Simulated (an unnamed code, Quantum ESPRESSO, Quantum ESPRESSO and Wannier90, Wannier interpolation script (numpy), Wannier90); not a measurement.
**Spin Hall response of TaSe2**

How well does TaSe2 turn a charge current into a spin current?

Calculated with Quantum ESPRESSO and Wannier90; PBE, plane waves, spinors with spin–orbit coupling; Wannier interpolation.

### Step 1. Set-up

It takes space group P-3m1 (No. 164, trigonal). Conventional cell: a = 3.510 Å, b = 3.510 Å, c = 6.600 Å, α = 90.00°, β = 90.00°, γ = 120.00°. Nearest to Ta lie 6 Se at 2.60 Å. Nearest to Se lie 3 Ta at 2.60 Å. Farther neighbours and most contacts between anions are not listed.

The cell is taken from the Materials Project. The cell comes from a database of computed structures and need not be a phase that has been made.

### Step 2. The state with spin–orbit coupling

A spin Hall current needs spin–orbit coupling here, so the states are spinors from the start. The run fixes the density and the energy scale for the windows of the Wannier step.

File scf.in:

```
&control
  calculation = 'scf', prefix = 'w', outdir = './tmp', pseudo_dir = './pseudo'
/
&system
  ibrav = 0, nat = 3, ntyp = 2
  ecutwfc = 58
  occupations = 'smearing', smearing = 'fd', degauss = 0.003675
  nbnd = 59
  noncolin = .true., lspinorb = .true.
/
&electrons
  conv_thr = 1e-09, mixing_beta = 0.4, mixing_mode = 'plain', electron_maxstep = 100
/
CELL_PARAMETERS angstrom
 3.50984768 0.00000000 0.00000000
 -1.75492384 3.03961725 0.00000000
 0.00000000 0.00000000 6.59959885
ATOMIC_SPECIES
 Ta 1.0 Ta.upf
 Se 1.0 Se.upf
ATOMIC_POSITIONS crystal
 Ta 0.00000000 0.00000000 0.00000000
 Se 0.66666667 0.33333333 0.75339273
 Se 0.33333333 0.66666667 0.24660727
K_POINTS automatic
 9 9 4 0 0 0
```

Run with:

```console
$ OMP_NUM_THREADS=1 mpirun -n 4 pw.x -nk 4 -in scf.in > scf.out
```

The log of the run:

```text
[excerpt: banner, timings and solver notes left out]
Program PWSCF v.7.5 starts
     bravais-lattice index     =            0
     lattice parameter (alat)  =       6.6327  a.u.
     unit-cell volume          =     475.1397 (a.u.)^3
     number of atoms/cell      =            3
     number of atomic types    =            2
     number of electrons       =        45.00
     number of Kohn-Sham states=           59
     kinetic-energy cutoff     =      58.0000  Ry
     charge density cutoff     =     232.0000  Ry
     scf convergence threshold =      1.0E-09
     mixing beta               =       0.4000
     number of iterations used =            8  plain     mixing
     Exchange-correlation= PBE
                           (   1   4   3   4   0   0   0)
     Non magnetic calculation with spin-orbit
     celldm(1)=   6.632651  celldm(2)=   0.000000  celldm(3)=   0.000000
     celldm(4)=   0.000000  celldm(5)=   0.000000  celldm(6)=   0.000000
     crystal axes: (cart. coord. in units of alat)
               a(1) = (   1.000000   0.000000   0.000000 )
               a(2) = (  -0.500000   0.866025   0.000000 )
               a(3) = (   0.000000   0.000000   1.880309 )
     reciprocal axes: (cart. coord. in units 2 pi/alat)
               b(1) = (  1.000000  0.577350 -0.000000 )
               b(2) = (  0.000000  1.154701  0.000000 )
               b(3) = (  0.000000 -0.000000  0.531827 )
     PseudoPot. # 1 for Ta read from file:
     ./pseudo/Ta.upf
     Pseudo is Norm-conserving + core correction, Zval = 13.0
     Generated using ONCVPSP code by D. R. Hamann
     PseudoPot. # 2 for Se read from file:
     ./pseudo/Se.upf
     Pseudo is Norm-conserving + core correction, Zval = 16.0
     Generated using ONCVPSP code by D. R. Hamann
     atomic species   valence    mass     pseudopotential
     Ta               13.00     1.00000     Ta( 1.00)
     Se               16.00     1.00000     Se( 1.00)
     12 Sym. Ops., with inversion, found
   Cartesian axes
     site n.     atom                  positions (alat units)
         1        Ta     tau(   1) = (   0.0000000   0.0000000   0.0000000  )
         2        Se     tau(   2) = (   0.5000000   0.2886751   1.4166113  )
         3        Se     tau(   3) = (  -0.0000000   0.5773503   0.4636979  )
     number of k points=    43  Fermi-Dirac smearing, width (Ry)=  0.0037
                       cart. coord. in units 2pi/alat
        k(    1) = (   0.0000000   0.0000000   0.0000000), wk =   0.0030864
[... cut ...]
     6.1650   6.1650   6.3192   6.3192   7.0217   7.0217   7.9477   7.9477
     8.5342   8.5342   9.0780   9.0780  11.2506  11.2506  11.9959  11.9959
    13.1453  13.1453  14.5340  14.5340  15.4001  15.4001  17.8337  17.8337
    18.1469  18.1469  19.3297
          k =-0.1111 0.4491-0.1330 (  3550 PWs)   bands (ev):
   -57.5927 -57.5927 -37.5520 -37.5520 -37.5469 -37.5469 -37.5331 -37.5331
   -37.5298 -37.5298 -36.6652 -36.6652 -36.6606 -36.6606 -36.6519 -36.6519
   -36.6423 -36.6423 -36.6337 -36.6337 -36.6297 -36.6297 -30.4857 -30.4857
   -21.8733 -21.8733 -21.7354 -21.7354  -2.1611  -2.1611  -1.9676  -1.9676
     5.3592   5.3592   6.3492   6.3492   7.2929   7.2929   7.4995   7.4995
     8.2320   8.2320   8.6095   8.6095  11.0740  11.0740  12.5182  12.5182
    13.4491  13.4491  14.7071  14.7071  16.3116  16.3116  16.5070  16.5070
    17.3151  17.3151  18.8448
          k =-0.2222 0.5132-0.1330 (  3549 PWs)   bands (ev):
   -57.5918 -57.5918 -37.5521 -37.5521 -37.5486 -37.5486 -37.5335 -37.5335
   -37.5275 -37.5275 -36.6653 -36.6653 -36.6583 -36.6583 -36.6527 -36.6527
   -36.6440 -36.6440 -36.6361 -36.6361 -36.6278 -36.6278 -30.4903 -30.4903
   -21.8863 -21.8863 -21.7451 -21.7451  -1.9567  -1.9567  -1.8124  -1.8124
     5.4050   5.4050   6.2566   6.2566   7.0137   7.0137   7.4784   7.4784
     7.6607   7.6607   8.2219   8.2219  11.7551  11.7551  12.4738  12.4738
    13.3096  13.3096  14.4674  14.4674  15.9049  15.9049  16.7077  16.7077
    17.7892  17.7892  19.2778
     the Fermi energy is    11.0778 ev
!    total energy              =    -615.16479375 Ry
     estimated scf accuracy    <          3.4E-10 Ry
     smearing contrib. (-TS)   =      -0.00129495 Ry
     internal energy E=F+TS    =    -615.16349880 Ry
     The total energy is F=E-TS. E is the sum of the following terms:
     one-electron contribution =    -334.70630931 Ry
     hartree contribution      =     177.97829468 Ry
     xc contribution           =    -126.33281591 Ry
     ewald contribution        =    -332.10266826 Ry
     convergence has been achieved in  10 iterations
     XML data file, charge density, pseudopotentials, collected wavefunctions
     Called by init_run:
     Called by electrons:
     Called by c_bands:
     Called by *egterg:
     Called by h_psi:
                                        0.00s GPU  (     561 calls)
     General routines
     Parallel routines
=------------------------------------------------------------------------------=
   JOB DONE.
=------------------------------------------------------------------------------=
=------------------------------------------------------------------------------=
   JOB DONE.
=------------------------------------------------------------------------------=
```

The job ended after 80 s (4 MPI ranks of Arm Neoverse V2, shared host).

Numbers from this step:

* Fermi energy: 11.08 eV

The run, held to time reversal, converged; its Fermi energy lies at 11.08 eV on this program's zero.

### Step 3. States along a path

A path that lies mostly off the mesh serves as the test of the interpolation.

File bands.in:

```
&control
  calculation = 'bands', prefix = 'w', outdir = './tmp', pseudo_dir = './pseudo', verbosity = 'low'
/
&system
  ibrav = 0, nat = 3, ntyp = 2
  ecutwfc = 58
  occupations = 'smearing', smearing = 'fd', degauss = 0.003675
  nbnd = 59
  noncolin = .true., lspinorb = .true.
/
&electrons
  conv_thr = 1e-09, mixing_beta = 0.4, mixing_mode = 'plain', electron_maxstep = 100, diago_full_acc = .true.
/
CELL_PARAMETERS angstrom
 3.50984768 0.00000000 0.00000000
 -1.75492384 3.03961725 0.00000000
 0.00000000 0.00000000 6.59959885
ATOMIC_SPECIES
 Ta 1.0 Ta.upf
 Se 1.0 Se.upf
ATOMIC_POSITIONS crystal
 Ta 0.00000000 0.00000000 0.00000000
 Se 0.66666667 0.33333333 0.75339273
 Se 0.33333333 0.66666667 0.24660727
K_POINTS crystal_b
6
 0.00000000 0.00000000 0.00000000 10
 0.50000000 -0.00000000 0.00000000 10
 0.33333333 0.33333333 0.00000000 10
 0.00000000 0.00000000 0.00000000 10
 0.00000000 0.00000000 0.50000000 10
 0.50000000 -0.00000000 0.50000000 10
```

Run with:

```console
$ OMP_NUM_THREADS=1 mpirun -n 4 pw.x -nk 4 -in bands.in > bands.out
```

The log of the run:

```text
[excerpt: banner, timings and solver notes left out]
[banner, memory and clock lines left out]
     bravais-lattice index     =            0
     lattice parameter (alat)  =       6.6327  a.u.
     unit-cell volume          =     475.1397 (a.u.)^3
     number of atoms/cell      =            3
     number of atomic types    =            2
     number of electrons       =        45.00
     number of Kohn-Sham states=           59
     kinetic-energy cutoff     =      58.0000  Ry
     charge density cutoff     =     232.0000  Ry
     Exchange-correlation= PBE
[...]
-37.5347 -37.5347 -36.6727 -36.6727 -36.6638 -36.6638 -36.6463 -36.6463
   -36.6442 -36.6442 -36.6366 -36.6366 -36.6341 -36.6341 -30.4886 -30.4886
   -21.8908 -21.8908 -21.7303 -21.7303  -2.2087  -2.2087  -1.6843  -1.6843
     4.6930   4.6930   6.2016   6.2016   7.1158   7.1158   7.6700   7.6700
     8.8054   8.8054   9.6335   9.6335   9.9381   9.9381  13.1218  13.1218
    13.7266  13.7266  15.2031  15.2031  15.2404  15.2404  15.4394  15.4394
    16.7221  16.7221  17.4667
     XML data file, pseudopotentials, collected wavefunctions
                                        0.00s GPU  (     682 calls)
                                        0.00s GPU  (     682 calls)
```

Run time: 74 s. Hardware: 4 MPI ranks; 4.9 min of CPU time.

### Step 4. Non-self-consistent run

This interface needs every point of a uniform mesh, without symmetry, and many empty states for the outer window.

File nscf.in:

```
&control
  calculation = 'nscf', prefix = 'w', outdir = './tmp', pseudo_dir = './pseudo', verbosity = 'low'
/
&system
  ibrav = 0, nat = 3, ntyp = 2
  ecutwfc = 58
  occupations = 'smearing', smearing = 'fd', degauss = 0.003675
  nbnd = 72
  noncolin = .true., lspinorb = .true.
  nosym = .true., noinv = .true.
/
&electrons
  conv_thr = 1e-09, mixing_beta = 0.4, mixing_mode = 'plain', electron_maxstep = 100, diago_full_acc = .true.
/
CELL_PARAMETERS angstrom
 3.50984768 0.00000000 0.00000000
 -1.75492384 3.03961725 0.00000000
 0.00000000 0.00000000 6.59959885
ATOMIC_SPECIES
 Ta 1.0 Ta.upf
 Se 1.0 Se.upf
ATOMIC_POSITIONS crystal
 Ta 0.00000000 0.00000000 0.00000000
 Se 0.66666667 0.33333333 0.75339273
 Se 0.33333333 0.66666667 0.24660727
K_POINTS crystal
75
 0.0000000000 0.0000000000 0.0000000000 0.01333333
 0.0000000000 0.0000000000 0.3333333333 0.01333333
 0.0000000000 0.0000000000 0.6666666667 0.01333333
 ... (the rest of the uniform mesh)
```

Run with:

```console
$ OMP_NUM_THREADS=1 mpirun -n 4 pw.x -nk 4 -in nscf.in > nscf.out
```

The log of the run:

```text
[excerpt: banner, timings and solver notes left out]
[banner, memory and clock lines left out]
     bravais-lattice index     =            0
     lattice parameter (alat)  =       6.6327  a.u.
     unit-cell volume          =     475.1397 (a.u.)^3
     number of atoms/cell      =            3
     number of atomic types    =            2
     number of electrons       =        45.00
     number of Kohn-Sham states=           72
     kinetic-energy cutoff     =      58.0000  Ry
     charge density cutoff     =     232.0000  Ry
[...]
6.0100   6.0100   6.1314   6.1314   7.1808   7.1808   7.7926   7.7926
     7.9457   7.9457   8.9255   8.9255  11.4999  11.4999  11.9887  11.9887
    13.4593  13.4593  14.2001  14.2001  15.4449  15.4449  17.3607  17.3607
    18.4790  18.4790  19.2741  19.2741  19.7151  19.7151  20.9214  20.9214
    21.3532  21.3532  22.3787  22.3787  22.9434  22.9434  23.8424  23.8424
     the Fermi energy is    11.1394 ev
     (compare with:    11.0778 eV, computed in scf)
     XML data file, pseudopotentials, collected wavefunctions
                                        0.00s GPU  (     962 calls)
                                        0.00s GPU  (     962 calls)
```

The job ended after 2.5 min (4 MPI ranks).

### Step 5. Overlaps, projections and spin matrices

Overlaps between neighbouring points give spreads and the position operator; the spin matrices serve the spin current.

File pw2wan.in:

```
&inputpp
  outdir = './tmp', prefix = 'w', seedname = 'w'
  write_mmn = .true., write_amn = .true., write_spn = .true., spn_formatted = .true.
/
```

Run with:

```console
$ OMP_NUM_THREADS=1 mpirun -n 4 pw2wannier90.x -in pw2wan.in > pw2wannier90.out
```

The log of the run:

```text
[excerpt: banner, timings and solver notes left out]
[banner, memory and clock lines left out]
     Reading nscf_save data
     ./tmp/w.save/
     IMPORTANT: XC functional enforced from input :
     Exchange-correlation= PBE
                           (   1   4   3   4   0   0   0)
     Any further DFT definition will be discarded
     Please, verify this is what you really want
     Reading collected, re-writing distributed wavefunctions
      Spin CASE ( non-collinear )
  Wannier mode is: standalone
  -----------------
  *** Reading nnkp
  -----------------
[...]
0.000000    0.000000    0.000000  2  1  1    1.000000
[... cut ...]
  *** Compute  A projections
  Number of local k points =       75
  AMN calculated
  ---------------
  *** Compute  M
  ---------------
  Number of local k points =       75
  MMN calculated
  ------------------
  *** Compute  Spin
  ------------------
  Number of local k points =       75
  SPIN calculated
  *** Orbital terms are not computed
  *** SHC terms are not computed
  ----------------
  *** Write bands
  ----------------
  *** Plot info is not printed
  *** Parity info is not printed
  ------------
  *** Stop pp
  ------------
     Internal routines:
     Internal routines:
```

It took 25 s on 4 MPI ranks.

### Step 6. Wannier90

The subspace is chosen for smoothness across the zone with the frozen states kept; with no localisation steps the functions are the projections of the trial orbitals on that subspace.

File w.win:

```
num_wann = 28
num_bands = 44
exclude_bands = 1-28
dis_win_max = 23.23
dis_froz_max = 14.08
dis_num_iter = 100
dis_conv_tol = 1e-7
dis_mix_ratio = 0.8
num_iter = 0
conv_tol = 1e-6
conv_window = 4
num_print_cycles = 50
guiding_centres = true
spinors = true
spn_formatted = true
write_u_matrices = true
begin projections
f=0.000000,0.000000,0.000000:s;d
f=0.666667,0.333333,0.753393:s;p
f=0.333333,0.666667,0.246607:s;p
end projections
begin unit_cell_cart
ang
 3.50984768 0.00000000 0.00000000
 -1.75492384 3.03961725 0.00000000
 0.00000000 0.00000000 6.59959885
end unit_cell_cart
begin atoms_frac
Ta 0.00000000 0.00000000 0.00000000
Se 0.66666667 0.33333333 0.75339273
Se 0.33333333 0.66666667 0.24660727
end atoms_frac
mp_grid = 5 5 3
begin kpoints
 0.0000000000 0.0000000000 0.0000000000
 0.0000000000 0.0000000000 0.3333333333
 0.0000000000 0.0000000000 0.6666666667
 ... (the rest of the uniform mesh)
end kpoints
```

Run with:

```console
$ OMP_NUM_THREADS=1 mpirun -n 4 wannier90.x w > wannier90.out
```

The log of the run:

```text
[excerpt: banners, tables of k-points and intermediate centres left out]
                                    SYSTEM
                                    ------
                              Lattice Vectors (Ang)
                    a_1     3.509848   0.000000   0.000000
                    a_2    -1.754924   3.039617   0.000000
                    a_3     0.000000   0.000000   6.599599
                   Unit Cell Volume:      70.40844  (Ang^3)
                        Reciprocal-Space Vectors (Ang^-1)
                    b_1     1.790159   1.033549  -0.000000
                    b_2     0.000000   2.067098   0.000000
                    b_3     0.000000  -0.000000   0.952056
 *----------------------------------------------------------------------------*
 |   Site       Fractional Coordinate          Cartesian Coordinate (Ang)     |
 +----------------------------------------------------------------------------+
 | ta   1   0.00000   0.00000   0.00000   |    0.00000   0.00000   0.00000    |
 | se   1   0.66667   0.33333   0.75339   |    1.75492   1.01321   4.97209    |
 | se   2   0.33333   0.66667   0.24661   |   -0.00000   2.02641   1.62751    |
 *----------------------------------------------------------------------------*
                                ------------
                                K-POINT GRID
                                ------------
             Grid size =  5 x  5 x  3      Total points =   75
 *---------------------------------- MAIN ------------------------------------*
 |  Number of Wannier Functions               :                28             |
 |  Number of Objective Wannier Functions     :                28             |
[... cut ...]
 | Iter  Delta Spread     RMS Gradient      Spread (Ang^2)  |<-- CONV
 +--------------------------------------------------------------------+<-- CONV
 Initial State
      0     0.517E+02     0.0000000000       51.7319378317  <-- CONV
 Final State
  WF centre and spread    1  (  0.000000, -0.000000,  0.000000 )     3.54313882
  WF centre and spread    2  (  0.000000, -0.000000,  0.000000 )     3.54313883
  WF centre and spread    3  (  0.000000,  0.000000,  0.000000 )     1.92591258
  WF centre and spread    4  ( -0.000000,  0.000000,  0.000000 )     1.92591258
  WF centre and spread    5  ( -0.000000,  0.000000,  0.000000 )     1.63000058
  WF centre and spread    6  ( -0.000000,  0.000000,  0.000000 )     1.63000058
  WF centre and spread    7  (  0.000000, -0.000000, -0.000000 )     1.62999703
  WF centre and spread    8  ( -0.000000, -0.000000,  0.000000 )     1.62999703
  WF centre and spread    9  ( -0.000000, -0.000000, -0.000000 )     1.80052291
  WF centre and spread   10  (  0.000000,  0.000000, -0.000000 )     1.80052291
  WF centre and spread   11  (  0.000000, -0.000000, -0.000000 )     1.80052134
  WF centre and spread   12  (  0.000000, -0.000000, -0.000000 )     1.80052133
  WF centre and spread   13  (  1.754940,  1.013196,  4.991654 )     1.14827825
  WF centre and spread   14  (  1.754940,  1.013196,  4.991654 )     1.14827825
  WF centre and spread   15  (  1.754924,  1.013205,  4.943443 )     1.94427627
  WF centre and spread   16  (  1.754924,  1.013205,  4.943443 )     1.94427627
  WF centre and spread   17  (  1.754908,  1.026032,  4.965517 )     1.83768799
  WF centre and spread   18  (  1.754908,  1.026032,  4.965517 )     1.83768799
  WF centre and spread   19  (  1.754924,  1.000003,  4.965517 )     1.83769532
  WF centre and spread   20  (  1.754924,  1.000003,  4.965517 )     1.83769532
  WF centre and spread   21  ( -0.000016,  2.026421,  1.607945 )     1.14827825
  WF centre and spread   22  ( -0.000016,  2.026421,  1.607945 )     1.14827825
  WF centre and spread   23  ( -0.000001,  2.026412,  1.656156 )     1.94427626
  WF centre and spread   24  ( -0.000001,  2.026412,  1.656156 )     1.94427625
  WF centre and spread   25  (  0.000016,  2.013585,  1.634082 )     1.83768797
  WF centre and spread   26  (  0.000016,  2.013585,  1.634082 )     1.83768798
  WF centre and spread   27  ( -0.000000,  2.039614,  1.634081 )     1.83769532
  WF centre and spread   28  ( -0.000000,  2.039614,  1.634081 )     1.83769531
  Sum of centres and spreads ( 14.039391, 24.316938, 52.796791 )    51.73193776
         Spreads (Ang^2)       Omega I      =    40.576230815
        ================       Omega D      =     0.028509678
                               Omega OD     =    11.127197339
    Final Spread (Ang^2)       Omega Total  =    51.731937832
 Writing checkpoint file w.chk... done
 *---------------------------------------------------------------------------*
 |                               PLOTTING                                    |
 *---------------------------------------------------------------------------*
 All done: wannier90 exiting
```

Numbers from this step:

```yaml
gauge_invariant_spread: 40.58 Å²
diagonal_spread: 0.02851 Å²
off_diagonal_spread: 11.13 Å²
total_spread: 51.73 Å²
```

[end of part 1 of 2]

[Logs and program files are shortened in this print: banners, set-up blocks, solver, clock and traceback lines can be left out without a mark of their own.]

[Logs are printed without paths, hosts, clocks, repeated set-up lines and the standing remarks that a program may print on its own settings, such as how far it seeks lower states.]

[Hosts, paths, dates, database ids (printed as entryN), source tags and the programs' standing remarks are cut or masked in the printed files.]

[Where a cell is said to come from a database of computed structures, the database is the Materials Project.]

[Lattice constants of own cells that a recipe calls measured were typed without a cited source.]
